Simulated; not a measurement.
# CaSnO3 (R-3): the dielectric response by several routes

How strongly does CaSnO3 (R-3) screen? Routes: perturbation theory, a sum over states and the RPA step of G0W0.

Method: linear response on LDA, plane waves, PAW.

## Step 1: The structure

It takes space group R-3 (No. 148, trigonal). Conventional cell: a = 5.487 Å, b = 5.487 Å, c = 15.287 Å, α = 90.00°, β = 90.00°, γ = 120.00°. Ca has 6 O at 2.29 to 2.57 Å nearest. Nearest to Sn lie 6 O at 2.01 to 2.06 Å. O has 2 Sn at 2.01 to 2.06 Å and 2 Ca at 2.29 to 2.57 Å nearest. Farther neighbours and most contacts between anions are not listed.

The cell and positions come from the Crystallography Open Database and are kept as given unless a step says otherwise. The default PAW set here is soft_2. Its files were made with PBE.

## Step 2: Response to a homogeneous field

ε∞ sets how strongly the crystal screens. Perturbation theory gives it with local fields and without a sum over empty bands.

This step: dielectric response by perturbation theory, LDA, plane waves, PAW.

Input file input.yaml:

```yaml
crystal:
  lattice:
    - [2.7435189152, 1.5839713842, 5.0955018022]
    - [-2.7435189152, 1.5839713842, 5.0955018022]
    - [0.0, -3.1679427685, 5.0955018022]
  atoms:
    - { symbol: Ca, position: [0.633, 0.633, 0.633] }
    - { symbol: Ca, position: [0.367, 0.367, 0.367] }
    - { symbol: Sn, position: [0.8447, 0.8447, 0.8447] }
    - { symbol: Sn, position: [0.1553, 0.1553, 0.1553] }
    - { symbol: O, position: [0.8, 0.04, 0.447] }
    - { symbol: O, position: [0.04, 0.447, 0.8] }
    - { symbol: O, position: [0.447, 0.8, 0.04] }
    - { symbol: O, position: [0.2, 0.96, 0.553] }
    - { symbol: O, position: [0.96, 0.553, 0.2] }
    - { symbol: O, position: [0.553, 0.2, 0.96] }
kpoints:
  mp_grid: { grid: [6, 6, 6] }
hamiltonian:
  xc: lda
scf:
  occupations: { method: fixed }
dielectric: {}
```

Command:

```bash
dft run input.yaml --threads 3 --pin off --max-ram 64512MiB --backend cuda --events-out ev --progress --plain --runs-dir out --devices 1 --max-vram 24GiB  # rebuilt from the run's record
```

Numbers of over 12 decimals in the logs are rounded to 6 here.

The program printed:

```text
GPUs: using 1 of 1 available (devices: 1).
Engine: dft, x86_64-unknown-linux-gnu
Pseudopotentials: kind: paw
Pseudopotential: Ca, paw, valence charge 10, recommended cutoff 420 eV (normal), Ca.paw
Pseudopotential: Sn, paw, valence charge 14, recommended cutoff 420 eV (normal), Sn.paw
Pseudopotential: O, paw, valence charge 6, recommended cutoff 420 eV (normal), O.paw
Functional definition: SPW92
  exchange = slater_x
  correlation = pw_c
device memory: the entry about to start is reckoned to put 7.7 GiB on a device that reports 56.7 GiB free (of which the cap on the GPU budget leaves the run 24.0 GiB)
GPU FFT provider: cuFFT
GPU libraries: cuBLAS 13.8.2, cuFFT 12.4.0, cuSOLVER 12.3.4
Crystal: 10 atoms, lattice volume = 132.860 Å³
Basis set: ecut = 420 eV, 2579 PW (Γ), exchange–correlation on 90×90×90 points (8 copies of the dense FFT grid, shifted against one another)
Bands: 52, of which v1, the nominal top of the filled ones, is band 42 counted from 1 (41 counted from 0)
Symmetry: 6 space group operations
k-points: 112 of 216 (irreducible under 1 space group operation, time reversal used)
Non-local potential: Ca, projectors of the file, l = 0: 3, l = 1: 2, l = 2: 2
Non-local potential: Sn, projectors of the file, l = 0: 2, l = 1: 2, l = 2: 2, l = 3: 2
Non-local potential: O, projectors of the file, l = 0: 2, l = 1: 2, l = 2: 1
PAW form: soft (Blöchl's): semilocal exchange-correlation on the pseudo side does not see the compensation charge
PAW frozen core: Ca, regenerated for the run's functional, and the local potential with it (the file was generated under x = pbe(κ = 0.804, μ = 0.219515), c = pbe(β = 0.066725))
PAW frozen core: Sn, regenerated for the run's functional, and the local potential with it (the file was generated under x = pbe(κ = 0.804, μ = 0.219515), c = pbe(β = 0.066725))
PAW frozen core: O, regenerated for the run's functional, and the local potential with it (the file was generated under x = pbe(κ = 0.804, μ = 0.219515), c = pbe(β = 0.066725))
PAW one-centre angular grid: Ca, 110 points (default); XC on 64 Gauss nodes
PAW one-centre angular grid: Sn, 590 points (default); XC on 64 Gauss nodes
PAW one-centre angular grid: O, 110 points (default); XC on 64 Gauss nodes
Initial density: superposition of atomic densities (neutral atoms: chi_scale 0, normalization atom), corrected by the library's trained network
Initial wavefunctions: pseudopotential atomic-orbital guess
GPU buffer pool allocated for 91125 grid points (all kernels)
GPU transforms: local potential and band sums: pruned to the plane-wave sphere, on 45×45×45
Functional: x = slater, c = lda
SCF iter   1: F=—  HF=-18643.986369 eV  |F-HF|=—  |Δ(HF+E_count)|=         —  Δρ=1.64e-2  dr2=3.11e-1  ethr=1.77e-3  ⟨swp⟩=5.7  Hψ=22427  notcnv=0  defer=833
preconditioner: auto → Resta (q_TF=auto, 2.528 Å⁻¹)  ε∞=3.6  [insulator: Δε(μ)=3.087 eV  Ē_g=17.740 eV  n_scr=34 (ndim 8)  ℏωp=28.8 eV  f_vac=0.048  ε∞_Penn≈3.6]
SCF iter   2: F=—  HF=-18643.903124 eV  |F-HF|=—  |Δ(HF+E_count)|=   8.32e-2  Δρ=4.81e-3  dr2=1.23e-2  ethr=3.70e-4  ⟨swp⟩=2.1  Hψ=9074  notcnv=0  defer=862
SCF iter   3: F=—  HF=-18643.899563 eV  |F-HF|=—  |Δ(HF+E_count)|=   3.56e-3  Δρ=2.07e-3  dr2=3.27e-3  ethr=1.46e-5  ⟨swp⟩=2.8  Hψ=10658  notcnv=0  defer=887
SCF iter   4: F=—  HF=-18643.898712 eV  |F-HF|=—  |Δ(HF+E_count)|=   8.51e-4  Δρ=8.58e-4  dr2=6.75e-4  ethr=3.90e-6  ⟨swp⟩=2.0  Hψ=5702  notcnv=0  defer=894
SCF iter   5: F=—  HF=-18643.898505 eV  |F-HF|=—  |Δ(HF+E_count)|=   2.07e-4  Δρ=1.61e-4  dr2=3.48e-5  ethr=8.04e-7  ⟨swp⟩=2.5  Hψ=10295  notcnv=0  defer=891
SCF iter   6: F=—  HF=-18643.898431 eV  |F-HF|=—  |Δ(HF+E_count)|=   7.38e-5  Δρ=2.10e-5  dr2=7.08e-7  ethr=4.14e-8  ⟨swp⟩=2.7  Hψ=10979  notcnv=0  defer=755
SCF iter   7: F=—  HF=-18643.898723 eV  |F-HF|=—  |Δ(HF+E_count)|=   2.91e-4  Δρ=3.64e-6  dr2=2.35e-8  ethr=8.43e-10  ⟨swp⟩=3.0  Hψ=10845  notcnv=0  defer=657
SCF iter   8: F=—  HF=-18643.898723 eV  |F-HF|=—  |Δ(HF+E_count)|=   4.72e-9  Δρ=8.62e-7  dr2=1.02e-9  ethr=2.79e-11  ⟨swp⟩=2.4  Hψ=8507  notcnv=0  defer=657
SCF iter   9: F=-18643.898723 eV  HF=-18643.898723 eV  |F-HF|=4.00e-11  |Δ(HF+E_count)|=  2.22e-10  Δρ=2.21e-7  dr2=7.17e-11  ethr=1.00e-12  ⟨swp⟩=15.0  Hψ=29228  notcnv=0
SCF 1 converged in 9 iterations: F = -18643.898723 eV  dr2 = 7.17e-11
  greatest PAW one-centre occupation: 0.998 electrons in one spin orbital (limit 2), on the Sn atom at site 3 (counted from 0), in its partial waves of l = 2
the response reads at least the filled bands of the reference SCF and the lowest empty band at each k-point, and that SCF's band table does not vouch for those bands. The notice of the band table in this run's record says why
device memory: the entry about to start is reckoned to put 1.1 GiB on a device that reports 56.3 GiB free (of which the cap on the GPU budget leaves the run 23.8 GiB)
NSCF: frozen V_eff on 1 k-points
device memory: the entry about to start is reckoned to put 1.1 GiB on a device that reports 56.3 GiB free (of which the cap on the GPU budget leaves the run 23.8 GiB)
NSCF: frozen V_eff on 1 k-points
device memory: the entry about to start is reckoned to put 1.1 GiB on a device that reports 56.3 GiB free (of which the cap on the GPU budget leaves the run 23.8 GiB)
NSCF: frozen V_eff on 1 k-points
device memory: the entry about to start is reckoned to put 1.1 GiB on a device that reports 56.3 GiB free (of which the cap on the GPU budget leaves the run 23.8 GiB)
NSCF: frozen V_eff on 1 k-points
device memory: the entry about to start is reckoned to put 1.1 GiB on a device that reports 56.3 GiB free (of which the cap on the GPU budget leaves the run 23.8 GiB)
NSCF: frozen V_eff on 1 k-points
device memory: the entry about to start is reckoned to put 1.1 GiB on a device that reports 56.3 GiB free (of which the cap on the GPU budget leaves the run 23.8 GiB)
NSCF: frozen V_eff on 1 k-points
device memory: the entry about to start is reckoned to put 0.1 GiB (of the 0.5 GiB reckoned in all, the device holds 0.4 GiB already) on a device that reports 56.3 GiB free (of which the cap on the GPU budget leaves the run 23.8 GiB)
device memory: the entry about to start is reckoned to put 3.5 GiB (of the 3.9 GiB reckoned in all, the device holds 0.4 GiB already) on a device that reports 56.3 GiB free (of which the cap on the GPU budget leaves the run 23.8 GiB)
DFPT response loops at Γ: preconditioner auto → Resta (q_TF=auto, 2.528 Å⁻¹)  ε∞=4.3 (no band partly filled); β = 1.00, the filter's whole step (`scf.mixing.beta` (0.50) is not read by the response loops at its default; to damp them type it under 1.00, their step now; it binds the ground state too); Broyden in place of MSR1
SCF converged after 9 iterations
Free energy (F): -18643.898723 eV
Harris-Foulkes:  -18643.898723 eV  (|F-HF|=4.00e-11)
Internal energy: -18643.898723 eV  (E = F + TS)
E sigma→0 (E₀):  -18643.898723 eV
Fermi energy:    7.378992 eV
--- Per-component energies (eV) ---
  E_band       = -392.557000
  E_kinetic    = 1992.327544
  E_local      = -5371.674047  (includes V_loc(G=0)·N_el)
  E_nonlocal   = 384.641955
  E_hartree    = 2399.590869
  E_xc         = -1462.602005
  E_vxc        = -1097.519492  (∫ρ·V_xc dr)
  E_paw        = -10529.073242  (= ΣΔE_a)
  E_vpaw       = -1099.529601  (= ΣTr[D̂ρ^β])
  E_aug_tail   = 0.014891  (compensation charges beyond the density's cutoff)
  E_ewald      = -6059.122345
  E_core_change = 1.997657  (= ΣΔE_core)
  E_smearing   = -0.000000  (= −TS)
  E_closure    = 0.000000  (closes the sum)
  Σ components = -18643.898723   (vs F -18643.898723, Δ=0.00e0)
--- Band table (eV; the first three rows and the last of 112) ---
  k-point 0: bands = [... 38 lower, 6.9839, 7.0036, 7.0333, 7.0333, 10.6192, 13.8416, 14.0750, 14.0750, ... 6 higher]
  k-point 1: bands = [... 38 lower, 6.9316, 6.9994, 7.1097, 7.2013, 11.1451, 13.6897, 13.8769, 13.9554, ... 6 higher]
  k-point 2: bands = [... 38 lower, 6.9971, 7.0966, 7.1422, 7.2316, 12.1968, 13.5272, 13.7148, 13.8904, ... 6 higher]
  k-point 111: bands = [... 38 lower, 7.1450, 7.1450, 7.1511, 7.1511, 12.0187, 13.7406, 14.2603, 14.2603, ... 6 higher]
--- Dielectric response (ions clamped): 2 representative field directions + reference, on 112 of 216 k-points (Σ response iterations 21) ---
  k mesh reduced under 1 symmetry operation, with k and −k counted as one. Each operation leaves every solved perturbation unchanged. A smaller set is not considered because the run solves the response to a homogeneous field
  ε∞ (high-frequency dielectric tensor):
        3.907048    -0.000000    -0.000000
        0.000000     3.907048     0.000000
        0.000000     0.000000     3.524941
  Born effective charges Z* (e; rows j = field, columns β = displacement):
    site 0:
         2.42008    0.03490    0.00000
        -0.03490    2.42008   -0.00000
        -0.00000   -0.00000    2.58820
    site 1:
         2.42008    0.03490    0.00000
        -0.03490    2.42008   -0.00000
        -0.00000   -0.00000    2.58820
    site 2:
         4.16556   -0.01554   -0.00000
         0.01554    4.16556    0.00000
         0.00000    0.00000    3.07631
    site 3:
         4.16556   -0.01554   -0.00000
         0.01554    4.16556    0.00000
         0.00000    0.00000    3.07631
    site 4:
        -1.91471    0.03849   -0.31575
         0.05140   -2.47572   -0.10721
        -0.41389   -0.14780   -1.88817
    site 5:
        -2.37439    0.21400    0.06503
         0.22691   -2.01604    0.32705
         0.07895    0.43234   -1.88817
    site 6:
        -2.29654   -0.27185    0.25072
        -0.25894   -2.09388   -0.21985
         0.33494   -0.28454   -1.88817
    site 7:
        -1.91471    0.03849   -0.31575
         0.05140   -2.47572   -0.10721
        -0.41389   -0.14780   -1.88817
    site 8:
        -2.37439    0.21400    0.06503
         0.22691   -2.01604    0.32705
         0.07895    0.43234   -1.88817
    site 9:
        -2.29654   -0.27185    0.25072
        -0.25894   -2.09388   -0.21985
         0.33494   -0.28454   -1.88817
  Z* charge neutrality: 8.803e-5 e pre-enforcement
  k-mesh period / interband length: 32.9 Å / 1.64 Å = 20.10 at k = (0.0000, 0.0000, 0.0000), direct gap 3.586 eV — 14 or more, which is no proof of convergence
```

Elapsed: 1.9 min, on 1 × NVIDIA H100 80GB HBM3 (shared by 3 runs) with 3 threads of AMD EPYC 7R13 (Zen 3), shared host; peak memory 3 GiB.

Reading the cycles: dr2 is the Hartree energy of the density residual (eV), the measure of convergence; HF is the Harris–Foulkes estimate of the energy, which meets the free energy F at convergence.

One over ε∞ averages 0.27, near the quarter of exact exchange in PBE0.

High-frequency dielectric tensor:

```
3.91 0.00 0.00
0.00 3.91 0.00
0.00 0.00 3.52
```

Born effective charge (e), principal values of the symmetric part by kind of site:

| atom | atoms with these values | low | middle | high | mean |
| --- | --- | --- | --- | --- | --- |
| Ca1 | 2 | 2.42 | 2.42 | 2.59 | 2.48 |
| Sn3 | 2 | 3.08 | 4.17 | 4.17 | 3.80 |
| O5 | 6 | -2.50 | -2.25 | -1.52 | -2.09 |

In full for O5:

```
-1.91  0.04 -0.32
 0.05 -2.48 -0.11
-0.41 -0.15 -1.89
```

## Step 3: Independent-particle spectrum

The independent-particle spectrum shows where the oscillator strength lies, before excitons and local fields.

This step: independent-particle optics on LDA, plane waves, PAW.

input.yaml: that of step 2 with these lines changed.

```diff
@@ -22,2 +22,4 @@
   occupations: { method: fixed }
-dielectric: {}
+  n_extra_bands: 91
+output:
+  optics: { e_range: [0, 25], de: 0.1, sigma: 0.2 }
```

The program printed:

```text
[...]
GPUs: using 1 of 1 available (devices: 1).
[...]
GPU FFT provider: cuFFT
GPU libraries: cuBLAS 13.8.2, cuFFT 12.4.0, cuSOLVER 12.3.4
Crystal: 10 atoms, lattice volume = 132.860 Å³
Basis set: ecut = 420 eV, 2579 PW (Γ)
Bands: 133, of which v1, the nominal top of the filled ones, is band 42 counted from 1 (41 counted from 0)
Symmetry: 6 space group operations
[...]
k-points: 40 of 216
[...]
GPU buffer pool allocated for 91125 grid points (all kernels)
[...]
SCF iter   1: F=—  HF=-18643.988665 eV  |F-HF|=—  |Δ(HF+E_count)|=         —  Δρ=1.62e-2  dr2=3.01e-1  ethr=1.77e-3  ⟨swp⟩=5.0  Hψ=19820  notcnv=0  defer=3544
[...]
SCF iter  10: F=-18643.898722 eV  HF=-18643.898722 eV  |F-HF|=3.64e-12  |Δ(HF+E_count)|=  1.46e-11  Δρ=2.66e-8  dr2=8.34e-13  ethr=1.00e-12  ⟨swp⟩=15.4  Hψ=47190  notcnv=0
SCF 1 converged in 10 iterations: F = -18643.898722 eV  dr2 = 8.34e-13
[...]
Optics k sum: 0 of 40 k-points
Optics k sum: 2 of 40 k-points
[...]
Optics k sum: 40 of 40 k-points
[...]
SCF converged after 10 iterations
Free energy (F): -18643.898722 eV
[...]
Internal energy: -18643.898722 eV  (E = F + TS)
E sigma→0 (E₀):  -18643.898722 eV
Fermi energy:    7.378991 eV
[...]
--- Band table (eV; the first three rows and the last of 40) ---
  k-point 0: bands = [... 38 lower, 6.9839, 7.0036, 7.0332, 7.0332, 10.6192, 13.8416, 14.0750, 14.0750, ... 87 higher]
  k-point 1: bands = [... 38 lower, 6.9316, 6.9993, 7.1097, 7.2013, 11.1451, 13.6897, 13.8769, 13.9554, ... 87 higher]
  k-point 2: bands = [... 38 lower, 6.9971, 7.0966, 7.1422, 7.2316, 12.1968, 13.5272, 13.7148, 13.8904, ... 87 higher]
  k-point 39: bands = [... 38 lower, 7.1450, 7.1450, 7.1511, 7.1511, 12.0187, 13.7406, 14.2603, 14.2603, ... 87 higher]
```

The job ended after 79 s (1 × NVIDIA H100 80GB HBM3 (shared by 3 runs) with 3 threads; peak memory 2.9 GiB).

Numbers from this step:

| Item | Value |
| --- | --- |
| ε∞ without local fields (xx, yy, zz) | 4.085, 4.085, 3.815 |
| electrons in the f-sum (xx, yy, zz) | 59.39, 59.39, 59.08 |
| bands in the explicit sum (the static value is completed to all bands) | 133 |

The sum gives ε∞ = 4.08 and 3.82 without local fields.

The ε₂ has structure finer than the step of the table below, so its rows give means over 1 eV, whole bins alone (the curve runs from 0 to 25 eV). Peaks (eV: height): xx=yy 6.9: 5.75; zz 6.9: 4.48, 7.9: 4.37, 13.1: 3.05.

Independent particles, no local fields, Gaussian width 0.2 eV. The ε₂ by photon energy; means over each step:

| photon energy (eV) | xx=yy | zz |
| --- | --- | --- |
| 2 | 0 | 0 |
| 3 | 0.00543 | 0.00510 |
| 4 | 0.615 | 0.624 |
| 5 | 1.60 | 1.37 |
| 6 | 2.74 | 2.16 |
| 7 | 5.08 | 3.91 |
| 8 | 4.58 | 4.12 |
| 9 | 4.57 | 3.54 |
| 10 | 3.57 | 3.06 |
| 11 | 2.17 | 2.55 |
| 12 | 2.07 | 2.19 |
| 13 | 2.26 | 2.76 |
| 14 | 1.83 | 1.66 |
| 15 | 2.02 | 1.60 |
| 16 | 1.34 | 1.42 |
| 17 | 1.02 | 1.44 |
| 18 | 0.990 | 1.29 |
| 19 | 1.07 | 1.02 |
| 20 | 0.809 | 0.769 |
| 21 | 0.725 | 0.736 |
| 22 | 0.634 | 0.658 |
| 23 | 0.581 | 0.688 |
| 24 | 0.699 | 0.689 |

(Part 1 of 2 ends here.)

[Paths, hosts, dates, memory and timing lines, banners, echoed tables and standing remarks are left out of the program output.]

[Logs are printed without paths, hosts, clocks, repeated set-up lines and the standing remarks that a program may print on its own settings, such as how far it seeks lower states.]

[Runs of the session that timed out or met a known fault of the program may be left out.]

[Cells called generated may have been cut or substituted from an entry of the Crystallography Open Database or the Materials Project.]

[Hosts, paths, dates, database ids (printed as entryN), source tags and the programs' standing remarks are cut or masked in the printed files.]
